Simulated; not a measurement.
## Si_i (4-fold void) in SiC (P6_3mc), charge +1

Aim: the structure, spin and electronic states of Si_i (4-fold void) in SiC (P6_3mc) with charge +1. The model is a cell of 108 host atoms with 1 Si put in.

Method: plane-wave PAW DFT, r2SCAN; relaxation and single points of a defect supercell at fixed charge in a uniform background.

### Step 1. Set-up

The cell holds 109 atoms: 55 Si and 54 C. Its edges and angles: a = 9.236 Å, b = 9.236 Å, c = 15.108 Å, α = 90.0°, β = 90.0°, γ = 120.0°. It derives from SiC (space group P6_3mc). Nearest the centre at fractional (0.667, 0.667, 0.125): Si109 at 0.00 Å, Si100 at 1.89 Å, Si88 at 1.89 Å, Si52 at 1.89 Å, Si102 at 1.89 Å, C108 at 2.18 Å, C96 at 2.18 Å, C60 at 2.18 Å. The cell carries charge +1.

Known beforehand: the electronic dielectric constant, (7.09, 7.09, 7.35), and the static one, (10.43, 10.43, 10.95), computed on the host (DFPT, PBEsol, on the r2SCAN cell), and a cell off the functional's own equilibrium shifts the ionic part.

The cell's shortest repeat is 9.2 Å.

Spin is on, and the cell's moment is fixed at 1 μB.

### Step 2. Geometry, r2SCAN

Each atom starts 0.05 Å or so off its site in a random direction: a symmetric start keeps its symmetry, and would miss off-centre moves and Jahn–Teller distortions. Forces are taken at one point at (¼, ¼, ¼). The cell holds 1 electron fewer than the neutral one, with a uniform background that keeps it neutral on the whole. The electron count is odd, so at least one spin is unpaired; this run locks the moment at 1 μB.

qp1_M1.relax/input.yaml

```yaml
crystal:
  lattice:
    - [3.07866498, 0.0, 0.0]
    - [-1.53933249, 2.66620208, 0.0]
    - [0.0, 0.0, 15.1078644]
  atoms:
    - { symbol: Si, position: [0.33333333, 0.66666667, 0.8329854] }
    - { symbol: Si, position: [0.66666667, 0.33333333, 0.3329854] }
    - { symbol: Si, position: [0.66666667, 0.33333333, 0.66650102] }
    - { symbol: Si, position: [0.33333333, 0.66666667, 0.16650102] }
    - { symbol: Si, position: [0.0, 0.0, 0.49972248] }
    - { symbol: Si, position: [0.0, 0.0, 0.99972248] }
    - { symbol: C, position: [0.0, 0.0, 0.87436694] }
    - { symbol: C, position: [0.0, 0.0, 0.37436694] }
    - { symbol: C, position: [0.33333333, 0.66666667, 0.70799668] }
    - { symbol: C, position: [0.66666667, 0.33333333, 0.20799668] }
    - { symbol: C, position: [0.66666667, 0.33333333, 0.54152848] }
    - { symbol: C, position: [0.33333333, 0.66666667, 0.04152848] }
  supercell: [3, 3, 1]
  defects:
    - { interstitial: { symbol: Si, position: [0.666667, 0.666667, 0.124613] } }
total_charge: 1
basis:
  ecutwfc: 500
  xc_grid: 2
hamiltonian:
  xc: r2scan
  pseudopotentials: { kind: paw, paw: { folder: soft_1 } }
kpoints:
  mp_grid: { grid: [1, 1, 1], shift: [0.25, 0.25, 0.25] }
magnetization:
  spin_polarized: true
  initial_magnetization: 1
  spin_locking: { lock_magnetization: hard }
scf:
  occupations: { method: fixed }
  max_iter: 60
output:
  forces: true
  charged_corrections:
    epsilon: [7.09, 7.09, 7.35]
    static_epsilon: [10.43, 10.43, 10.95]
relax:
  f_tol: 0.02
  max_steps: 80
  random_displacement: { amplitude: 0.05, seed: 2394 }
checkpoint:
  write: "../qp1_M1.relax.run"
  compress: false
  write_wavefunctions: true
  write_every: 100000
```

Command:

```console
$ dft run input.yaml --threads 4 --pin off --max-ram 15073MiB --backend cpu --events-out ev --progress --plain --runs-dir out
```

Numbers of over 12 decimals in the logs are rounded to 6 here.

The log of the run:

```text
[... repeated set-up lines and file paths are left out, and long positions are rounded to six places ...]
Warning: This run holds its total moment fixed (magnetization.spin_locking.lock_magnetization: hard) and mixes its density by anderson or broyden (scf.mixing.algorithm, typed or taken by auto). [...]
Engine: dft, aarch64-unknown-linux-gnu
Pseudopotentials: kind: paw
Pseudopotential: Si, paw, valence charge 4, recommended cutoff 500 eV (meta_gga), soft_1/Si.paw
Pseudopotential: C, paw, valence charge 4, recommended cutoff 500 eV (meta_gga), soft_1/C.paw
Functional definition: r2SCAN
  parameter k0 = 0.174
  parameter k1 = 0.065
  parameter a1 = 4.9479
  exchange = r2scan_x(k0 = k0, k1 = k1, a1 = a1)
  correlation = r2scan_c
Crystal: 109 atoms, lattice volume = 1116.095 Å³
Basis set: ecut = 500 eV, 28399 PW (Γ), exchange–correlation on 144×144×240 points (8 copies of the dense FFT grid, shifted against one another)
Bands: 327, of which v1, the nominal top of the filled ones, is band 218 counted from 1 (217 counted from 0)
Symmetry: 1 space group operations
k-points: 1
Non-local potential: Si, projectors of the file, l = 0: 2, l = 1: 2, l = 2: 1
Non-local potential: C, projectors of the file, l = 0: 2, l = 1: 2, l = 2: 1
PAW form: soft (Blöchl's): semilocal exchange-correlation on the pseudo side does not see the compensation charge
PAW frozen core: Si, regenerated for the run's functional (the file was generated under x = pbe(κ = 0.804, μ = 0.219515), c = pbe(β = 0.066725))
PAW frozen core: C, regenerated for the run's functional (the file was generated under x = pbe(κ = 0.804, μ = 0.219515), c = pbe(β = 0.066725))
PAW one-centre angular grid: Si, 302 points (default); XC on 160 Gauss nodes
PAW one-centre angular grid: C, 302 points (default); XC on 219 of its mesh's 2255 points in the sphere
Initial density: superposition of atomic densities (chi_scale 0.1, normalization cell)
Starting moments: Σ|m| = 1 μB on 109 of 109 sites
Initial wavefunctions: pseudopotential atomic-orbital guess
Functional: x = r2scan, c = r2scan; τ floored in thin density (d = 2e-4 eV/Å³)
SCF iter   1: F=—  HF=-48837.628686 eV  |F-HF|=—  |Δ(HF+E_count)|=         —  Δρ=7.21e-2 (↑7.21e-2 ↓7.19e-2)  dr2=2.87e2  dr2_τ=7.45e0  dr2_m=8.26e-2  M=1.000 μB ∫|m|=1.009 μB  β_m=1.20  ethr=3.10e-3  ⟨swp⟩=6.0  Hψ=2242  notcnv=0  defer=212
preconditioner: auto → Resta (q_TF=auto, 2.332 Å⁻¹)  ε∞=3.9  [insulator: Δε(μ)=0.141 eV  Ē_g=13.723 eV  n_scr=244 (ndim 8)  ℏωp=23.2 eV  f_vac=0.000  ε∞_Penn≈3.9]
spin=Collinear: Resta preconditioning applied to the charge; magnetization (m = ρ↑ − ρ↓) channel mixes plain (no charge-response kernel on spin).
SCF iter   2: F=—  HF=-48780.950882 eV  |F-HF|=—  |Δ(HF+E_count)|=    5.67e1  Δρ=4.20e-2 (↑4.20e-2 ↓4.20e-2)  dr2=9.46e1  dr2_τ=3.87e-1  dr2_m=6.15e-3  M=1.000 μB ∫|m|=1.203 μB  β_m=1.20  ethr=3.10e-3  ⟨swp⟩=3.0  Hψ=1125  notcnv=0  defer=214  κ⁻¹=1.0e0(r=1)
SCF iter   3: F=—  HF=-48763.200104 eV  |F-HF|=—  |Δ(HF+E_count)|=    1.78e1  Δρ=1.58e-2 (↑1.57e-2 ↓1.58e-2)  dr2=7.74e0  dr2_τ=3.53e-2  dr2_m=8.93e-3  M=1.000 μB ∫|m|=1.436 μB  β_m=1.20  ethr=3.10e-3  ⟨swp⟩=3.0  Hψ=1016  notcnv=0  defer=212  κ⁻¹=6.2e-2(r=2)
SCF iter   4: F=—  HF=-48763.977172 eV  |F-HF|=—  |Δ(HF+E_count)|=   7.77e-1  Δρ=1.05e-2 (↑1.05e-2 ↓1.04e-2)  dr2=2.78e0  dr2_τ=1.50e-2  dr2_m=5.88e-3  M=1.000 μB ∫|m|=1.361 μB  β_m=1.20  ethr=1.78e-3  ⟨swp⟩=3.5  Hψ=1000  notcnv=0  defer=215  κ⁻¹=3.7e-3(r=3)
SCF iter   5: F=—  HF=-48764.428393 eV  |F-HF|=—  |Δ(HF+E_count)|=   4.51e-1  Δρ=1.72e-3 (↑1.72e-3 ↓1.67e-3)  dr2=1.27e-1  dr2_τ=1.09e-3  dr2_m=5.25e-3  M=1.000 μB ∫|m|=1.262 μB  β_m=1.20  ethr=6.38e-4  ⟨swp⟩=4.0  Hψ=899  notcnv=0  defer=215  κ⁻¹=1.9e-4(r=4)
SCF iter   6: F=—  HF=-48764.443642 eV  |F-HF|=—  |Δ(HF+E_count)|=   1.52e-2  Δρ=8.42e-4 (↑7.62e-4 ↓8.42e-4)  dr2=2.58e-2  dr2_τ=1.94e-4  dr2_m=7.87e-4  M=1.000 μB ∫|m|=1.174 μB  β_m=1.20  ethr=2.93e-5  ⟨swp⟩=4.5  Hψ=1063  notcnv=0  defer=215  κ⁻¹=1.0e-4(r=5)
SCF iter   7: F=—  HF=-48764.449563 eV  |F-HF|=—  |Δ(HF+E_count)|=   5.92e-3  Δρ=5.88e-4 (↑5.88e-4 ↓5.56e-4)  dr2=1.10e-2  dr2_τ=7.46e-5  dr2_m=4.71e-4  M=1.000 μB ∫|m|=1.168 μB  β_m=1.20  ethr=5.92e-6  ⟨swp⟩=3.0  Hψ=1003  notcnv=0  defer=215  κ⁻¹=3.0e-5(r=6)
SCF iter   8: F=—  HF=-48764.452534 eV  |F-HF|=—  |Δ(HF+E_count)|=   2.97e-3  Δρ=3.54e-4 (↑3.54e-4 ↓3.34e-4)  dr2=3.16e-3  dr2_τ=2.65e-5  dr2_m=7.99e-5  M=1.000 μB ∫|m|=1.184 μB  β_m=1.20  ethr=2.53e-6  ⟨swp⟩=3.5  Hψ=1058  notcnv=0  defer=215  κ⁻¹=6.6e-6(r=7)
SCF iter   9: F=—  HF=-48764.453062 eV  |F-HF|=—  |Δ(HF+E_count)|=   5.28e-4  Δρ=1.86e-4 (↑1.86e-4 ↓1.79e-4)  dr2=1.01e-3  dr2_τ=5.49e-6  dr2_m=7.88e-6  M=1.000 μB ∫|m|=1.193 μB  β_m=1.20  ethr=7.26e-7  ⟨swp⟩=3.0  Hψ=997  notcnv=0  defer=215  κ⁻¹=2.7e-6(r=8)
SCF iter  10: F=—  HF=-48764.453276 eV  |F-HF|=—  |Δ(HF+E_count)|=   2.15e-4  Δρ=7.22e-5 (↑6.68e-5 ↓7.22e-5)  dr2=1.15e-4  dr2_τ=1.03e-6  dr2_m=1.74e-5  M=1.000 μB ∫|m|=1.198 μB  β_m=1.20  ethr=2.33e-7  ⟨swp⟩=2.5  Hψ=887  notcnv=0  defer=215  κ⁻¹=1.2e-6(r=8)
SCF iter  11: F=—  HF=-48764.453374 eV  |F-HF|=—  |Δ(HF+E_count)|=   9.76e-5  Δρ=4.47e-5 (↑4.47e-5 ↓3.20e-5)  dr2=5.63e-5  dr2_τ=4.46e-7  dr2_m=7.34e-6  M=1.000 μB ∫|m|=1.197 μB  β_m=1.20  ethr=2.64e-8  ⟨swp⟩=3.0  Hψ=1211  notcnv=0  defer=215  κ⁻¹=4.7e-6(r=8)
SCF iter  12: F=—  HF=-48764.453399 eV  |F-HF|=—  |Δ(HF+E_count)|=   2.54e-5  Δρ=1.98e-5 (↑1.98e-5 ↓1.74e-5)  dr2=1.35e-5  dr2_τ=9.12e-8  dr2_m=9.92e-7  M=1.000 μB ∫|m|=1.194 μB  β_m=1.20  ethr=1.29e-8  ⟨swp⟩=3.5  Hψ=1266  notcnv=0  defer=215  κ⁻¹=2.0e-6(r=8)
SCF iter  13: F=—  HF=-48764.453403 eV  |F-HF|=—  |Δ(HF+E_count)|=   4.09e-6  Δρ=8.91e-6 (↑8.91e-6 ↓8.30e-6)  dr2=2.29e-6  dr2_τ=1.82e-8  dr2_m=2.73e-7  M=1.000 μB ∫|m|=1.193 μB  β_m=1.20  ethr=2.30e-9  ⟨swp⟩=5.0  Hψ=2132  notcnv=0  κ⁻¹=1.5e-5(r=8)
SCF iter  14: F=—  HF=-48764.453405 eV  |F-HF|=—  |Δ(HF+E_count)|=   1.44e-6  Δρ=4.83e-6 (↑4.83e-6 ↓4.00e-6)  dr2=6.88e-7  dr2_τ=4.28e-9  dr2_m=4.81e-8  M=1.000 μB ∫|m|=1.194 μB  β_m=1.20  ethr=5.26e-10  ⟨swp⟩=4.0  Hψ=1913  notcnv=0  κ⁻¹=2.8e-5(r=8)
SCF iter  15: F=-48764.453405 eV  HF=-48764.453405 eV  |F-HF|=5.17e-8  |Δ(HF+E_count)|=   1.58e-7  Δρ=2.71e-6 (↑2.71e-6 ↓2.62e-6)  dr2=2.08e-7  dr2_τ=1.00e-9  dr2_m=4.01e-9  M=1.000 μB ∫|m|=1.194 μB  ethr=1.58e-10  ⟨swp⟩=4.0  Hψ=1697  notcnv=0
SCF 1 converged in 15 iterations: F = -48764.453405 eV  dr2 = 2.08e-7
  greatest PAW one-centre occupation: 0.883 electrons in one spin orbital (limit 2), on the Si atom at site 108 (counted from 0), in its partial waves of l = 0
[...]
SCF iter   1: F=—  HF=-48776.197848 eV  |F-HF|=—  |Δ(HF+E_count)|=         —  Δρ=2.65e-5 (↑2.55e-5 ↓2.65e-5)  dr2=3.57e-5  dr2_τ=5.16e-6  dr2_m=3.14e-7  M=1.000 μB ∫|m|=1.158 μB  β_m=1.20  ethr=7.31e-8  ⟨swp⟩=5.0  Hψ=1246  notcnv=0  defer=214
SCF iter   2: F=—  HF=-48776.197389 eV  |F-HF|=—  |Δ(HF+E_count)|=   4.59e-4  Δρ=1.94e-5 (↑1.84e-5 ↓1.94e-5)  dr2=1.71e-5  dr2_τ=1.56e-8  dr2_m=6.09e-8  M=1.000 μB ∫|m|=1.158 μB  β_m=1.20  ethr=8.21e-9  ⟨swp⟩=2.0  Hψ=1051  notcnv=0  defer=210  κ⁻¹=1.0e0(r=1)
SCF iter   3: F=—  HF=-48776.197386 eV  |F-HF|=—  |Δ(HF+E_count)|=   2.86e-6  Δρ=1.02e-5 (↑9.88e-6 ↓1.02e-5)  dr2=4.56e-6  dr2_τ=5.21e-9  dr2_m=2.60e-9  M=1.000 μB ∫|m|=1.158 μB  β_m=1.20  ethr=3.94e-9  ⟨swp⟩=2.0  Hψ=879  notcnv=0  defer=210  κ⁻¹=1.8e-1(r=2)
SCF iter   4: F=—  HF=-48776.197385 eV  |F-HF|=—  |Δ(HF+E_count)|=   7.67e-7  Δρ=3.69e-6 (↑3.69e-6 ↓3.24e-6)  dr2=4.85e-7  dr2_τ=1.28e-9  dr2_m=5.82e-9  M=1.000 μB ∫|m|=1.158 μB  β_m=1.20  ethr=1.05e-9  ⟨swp⟩=2.5  Hψ=880  notcnv=0  defer=210  κ⁻¹=2.1e-2(r=3)
SCF iter   5: F=—  HF=-48776.197386 eV  |F-HF|=—  |Δ(HF+E_count)|=   4.46e-8  Δρ=1.61e-6 (↑1.58e-6 ↓1.61e-6)  dr2=1.01e-7  dr2_τ=3.15e-10  dr2_m=6.24e-10  M=1.000 μB ∫|m|=1.158 μB  β_m=1.20  ethr=2.30e-11  ⟨swp⟩=3.0  Hψ=2088  notcnv=0  κ⁻¹=1.0e-3(r=4)
SCF iter   6: F=-48776.197386 eV  HF=-48776.197386 eV  |F-HF|=4.34e-9  |Δ(HF+E_count)|=   1.46e-8  Δρ=6.42e-7 (↑6.16e-7 ↓6.42e-7)  dr2=1.16e-8  dr2_τ=7.00e-11  dr2_m=3.43e-10  M=1.000 μB ∫|m|=1.158 μB  ethr=2.30e-11  ⟨swp⟩=4.0  Hψ=1859  notcnv=0
SCF 20 converged in 6 iterations: F = -48776.197386 eV  dr2 = 1.16e-8
relax step  20: F+E_penalty+E_count = -48776.19738556 eV  Δ(F+E_penalty+E_count) = -1.619e-5 eV  max|allowed force component| = 1.931e-2 eV/Å  Δτ_max = 0.0011 Å  (6 SCF iters, accepted)
NSCF: frozen V_eff on 1 k-points
the band table was solved once a step of the walk had ended and its energy, with any forces and stress, was formed, with the checks that follow a solve (3429 applications of the Hamiltonian). They found nothing against the state; [...]
iter 1 solved again at ethr=2.68e-12 eV; its pass at ethr=3.10e-3 eV (dr2=1.16e-8 eV) is discarded
SCF iter   1: F=—  HF=-48776.197386 eV  |F-HF|=—  |Δ(HF+E_count)|=         —  Δρ=6.42e-7 (↑6.16e-7 ↓6.42e-7)  dr2=1.16e-8  dr2_τ=7.00e-11  dr2_m=3.43e-10  M=1.000 μB ∫|m|=1.158 μB  β_m=1.20  ethr=2.68e-12  ⟨swp⟩=1.0  Hψ=1822  notcnv=0
SCF iter   2: F=-48776.197386 eV  HF=-48776.197386 eV  |F-HF|=2.21e-9  |Δ(HF+E_count)|=   3.71e-9  Δρ=4.78e-7 (↑4.57e-7 ↓4.78e-7)  dr2=7.06e-9  dr2_τ=2.61e-11  dr2_m=4.64e-11  M=1.000 μB ∫|m|=1.158 μB  ethr=2.67e-12  ⟨swp⟩=3.0  Hψ=1424  notcnv=0
SCF 21 converged in 2 iterations: F = -48776.197386 eV  dr2 = 7.06e-9
NSCF: frozen V_eff on 1 k-points
the band table was solved once a step of the walk had ended and its energy, with any forces and stress, was formed, with the checks that follow a solve (2110 applications of the Hamiltonian). They found nothing against the state; [...]
SCF converged after 2 iterations
Stability not checked: this state was not tested for a lower state beside it, because the mixer in use, unlike msr1, does not test its closes by its own steps (another_mixer; see scf.mixing.algorithm and scf.lower_state_search)
Magnetization: 1.0000 μB (218.0000 up, 217.0000 down)
Absolute magnetization: 1.1608 μB (∫|ρ↑−ρ↓|, with the PAW one-centre terms)
Spin contamination: 0.0072 ħ² per cell (⟨S²⟩ above its minimum at these occupations)
Per-site moments (μB) at R_I (Å): [(1.5477898289670507e-5, 0.775626), (-3.6828436038548286e-5, 0.775654), (-2.2640693975804706e-5, 0.776322), [... 106 left out ...]
Free energy (F): -48776.197386 eV
Harris-Foulkes:  -48776.197386 eV  (|F-HF|=2.21e-9)
Internal energy: -48776.197386 eV  (E = F + TS)
E sigma→0 (E₀):  -48776.197386 eV
Fermi energy:    10.817991 (↑ 10.817991, ↓ 10.685956) eV
--- Per-component energies (eV) ---
  E_band       = 1428.314609
  E_kinetic    = 7266.354776
  E_local      = -5116.097881  (includes V_loc(G=0)·N_el)
  E_nonlocal   = 2403.720454
  E_hartree    = 1748.839477
  E_xc         = -5531.565744
  E_vxc        = -6415.231456  (∫ρ·V_xc dr)
  E_paw        = -33993.050807  (= ΣΔE_a)
  E_vpaw       = -506.575429  (= ΣTr[D̂ρ^β])
  E_aug_tail   = 0.000818  (compensation charges beyond the density's cutoff)
  E_vtau       = 298.464396  (kinetic-family band-sum trace: ∫τ·v_τ [+ j·A + Jᵃ·Aᵃ] dr)
  E_ewald      = -15548.856868
  E_core_change = -5.541610  (= ΣΔE_core)
  E_smearing   = -0.000000  (= −TS)
  E_closure    = 0.000000  (closes the sum)
  E_deformation_potential = 18.306539  (in the stress; not in F)
  Σ components = -48776.197386   (vs F -48776.197386, Δ=0.00e0)
--- Forces (eV/Å), atoms counted from 1 ---
  atom   1  Si    -0.00120680     0.00069070    -0.00027572
  atom   2  Si     0.00011715     0.00032255    -0.00005190
  [... 49 atoms left out ...]
  atom  52  Si    -0.01913239    -0.00297149    -0.00259582
  [... 7 atoms left out ...]
  atom  60  C     -0.00060820     0.00164523    -0.00104883
  [... 9 atoms left out ...]
  atom  70  C      0.00104117     0.00120678    -0.00250141
  [... 17 atoms left out ...]
  atom  88  Si    -0.00167752    -0.00236943    -0.00146765
  [... 7 atoms left out ...]
  atom  96  C     -0.00207459     0.00127043     0.00228343
  [... 3 atoms left out ...]
  atom 100  Si     0.00040289    -0.00032793     0.00137887
  [... 1 atom left out ...]
  atom 102  Si     0.00106155    -0.00381179     0.00063814
  [... 3 atoms left out ...]
  atom 106  C     -0.00211869    -0.00097985    -0.00059028
  [... 1 atom left out ...]
  atom 108  C     -0.00055395    -0.00232672     0.00219182
  atom 109  Si     0.01933261     0.00540744     0.00409509
  max |Σ_I F_I| component: 2.64e-2 eV/Å
--- Charged-cell corrections in eV (Makov–Payne, q = +1.000 e, ε = [10.430, 10.430, 10.950]) ---
  F (periodic)     = -48776.197386  (uncorrected; the corrections below are reported, never added to it)
  E_corr1          = +0.166523  (monopole, q²α_M/2ε̄L, of the cell on which ε is isotropic)
  F Makov-Payne    = -48776.030863  (F + E_corr1; no measured alignment; for a localised charge, not one spread in a band: unchecked)
  no potential alignment in this run, which stands beside a crystal: run the host's input off dft write-host-input, and read the two finished runs by dft place-levels (neither reads a slab, a wire or a sheet, whose cell leaves a vacuum)
--- Band table (eV) ---
  k-point 0 ↑: bands = ["-6.9357", "-6.2022", "-6.0389", "-5.9362", [... 319 left out ...] "18.2400", "18.2672", "18.3153", "18.3379"]
  k-point 0 ↓: bands = ["-6.8460", "-6.1770", "-6.0251", "-5.9205", [... 319 left out ...] "18.2522", "18.2816", "18.3325", "18.3471"]
--- Relaxed structure (20 steps of the walk, 18 accepted, 0 SCFs on fresh bases) ---
  F+E_penalty+E_count = -48776.19738556 eV   max|allowed force component| = 1.931e-2 eV/Å
  atoms:
    - { symbol: Si, position: [0.114755, 0.224803, 0.831993] }
    - { symbol: Si, position: [0.223851, 0.112172, 0.332876] }
    [... 49 atoms left out ...]
    - { symbol: Si, position: [0.355021, 0.601457, 0.148555] }
    [... 7 atoms left out ...]
    - { symbol: C, position: [0.449950, 0.560103, 0.041209] }
    [... 9 atoms left out ...]
    - { symbol: C, position: [0.558881, 0.776617, 0.206987] }
    [... 17 atoms left out ...]
    - { symbol: Si, position: [0.798249, 0.554083, 0.167331] }
    [... 7 atoms left out ...]
    - { symbol: C, position: [0.783628, 0.556336, 0.041053] }
    [... 3 atoms left out ...]
    - { symbol: Si, position: [0.788501, 0.893689, 0.163523] }
    [... 1 atom left out ...]
    - { symbol: Si, position: [0.679376, 0.674868, 0.996821] }
    [... 3 atoms left out ...]
    - { symbol: C, position: [0.895031, 0.778451, 0.208803] }
    [... 1 atom left out ...]
    - { symbol: C, position: [0.784384, 0.895718, 0.039037] }
    - { symbol: Si, position: [0.580925, 0.598635, 0.150621] }
```

Elapsed: 19 min, on 4 threads of Arm Neoverse V2, shared host; peak memory 5.3 GiB; 77 min of CPU time.

The steps of the relaxation:

```
step  energy less that of the first step (eV)  largest force component (eV/Å)
   1                                   0.0000                         14.5383
   2                                  -8.0346                          5.0510
   3                                 -10.0101                          0.3875
   4                                 -10.1580                          0.7866
   5                                 -10.2847                          0.5353
   6                                 -10.4658                          0.9122
   7                                 -10.5827                          1.1912
   8                                 -10.8018                          1.0714
   9                                 -10.9825                          1.3661
  10                                 -11.1359                          1.1484
  11                                 -11.4584                          1.6892
  12                                 -11.7106                          0.2403
  13                                 -11.7316                          0.1358
  14                                 -11.6968                          0.5047
  15                                 -11.7401                          0.0951
  16                                 -11.7369                          0.1614
  17                                 -11.7436                          0.0343
  18                                 -11.7438                          0.0502
  19                                 -11.7440                          0.0265
  20                                 -11.7440                          0.0193
```

Relaxation steps 14, 16 were tried and not accepted.

The atoms that moved most (Å, from the sites as typed, ahead of the random displacement, the mean shift of all atoms taken out):

| atom | dx | dy | dz | length |
| --- | --- | --- | --- | --- |
| Si52 | -1.040 | 0.363 | -0.268 | 1.133 |
| Si109 | -0.480 | -0.549 | 0.396 | 0.830 |
| C58 | 0.205 | -0.087 | 0.069 | 0.234 |
| Si88 | 0.194 | -0.016 | 0.016 | 0.195 |
| C22 | -0.159 | -0.082 | 0.064 | 0.190 |
| Si16 | -0.147 | -0.008 | 0.005 | 0.147 |
| Si102 | 0.078 | 0.061 | -0.040 | 0.107 |
| C94 | 0.021 | -0.079 | 0.057 | 0.100 |

The largest force component ends at 0.0193 eV/Å, within the tolerance of 0.02 eV/Å. The energy fell by 11.74 eV, counted from the randomly displaced start.

Neighbours of Si109 at the end:

```
 atom  distance (Å)
  C58         1.752
  C70         1.950
  C60         1.973
 Si52         2.100
 Si88         2.256
Si100         2.432
Si102         2.466
 C106         2.670
  C96         2.670
```

Among the bonds that opened: Si52–C58 1.88 to 3.24 Å.

Among the atoms that came to bonding distance: Si52–Si16 2.23 Å (from 3.08); Si52–Si64 2.37 Å (from 3.08); Si52–Si66 2.41 Å (from 3.08).

(Continued in part 2 of 2.)

[Logs are printed without paths, hosts, clocks, repeated set-up lines and the standing remarks that a program may print on its own settings, such as how far it seeks lower states.]

[Hosts, paths, dates, database ids (printed as entryN), source tags and the programs' standing remarks are cut or masked in the printed files.]

[A defect's name tells the site on which it was built; relaxed atoms can leave that site.]

[For some hosts the program warned that the k-mesh of the response run may be too coarse for force constants and the static dielectric constant; such warnings are not shown here.]
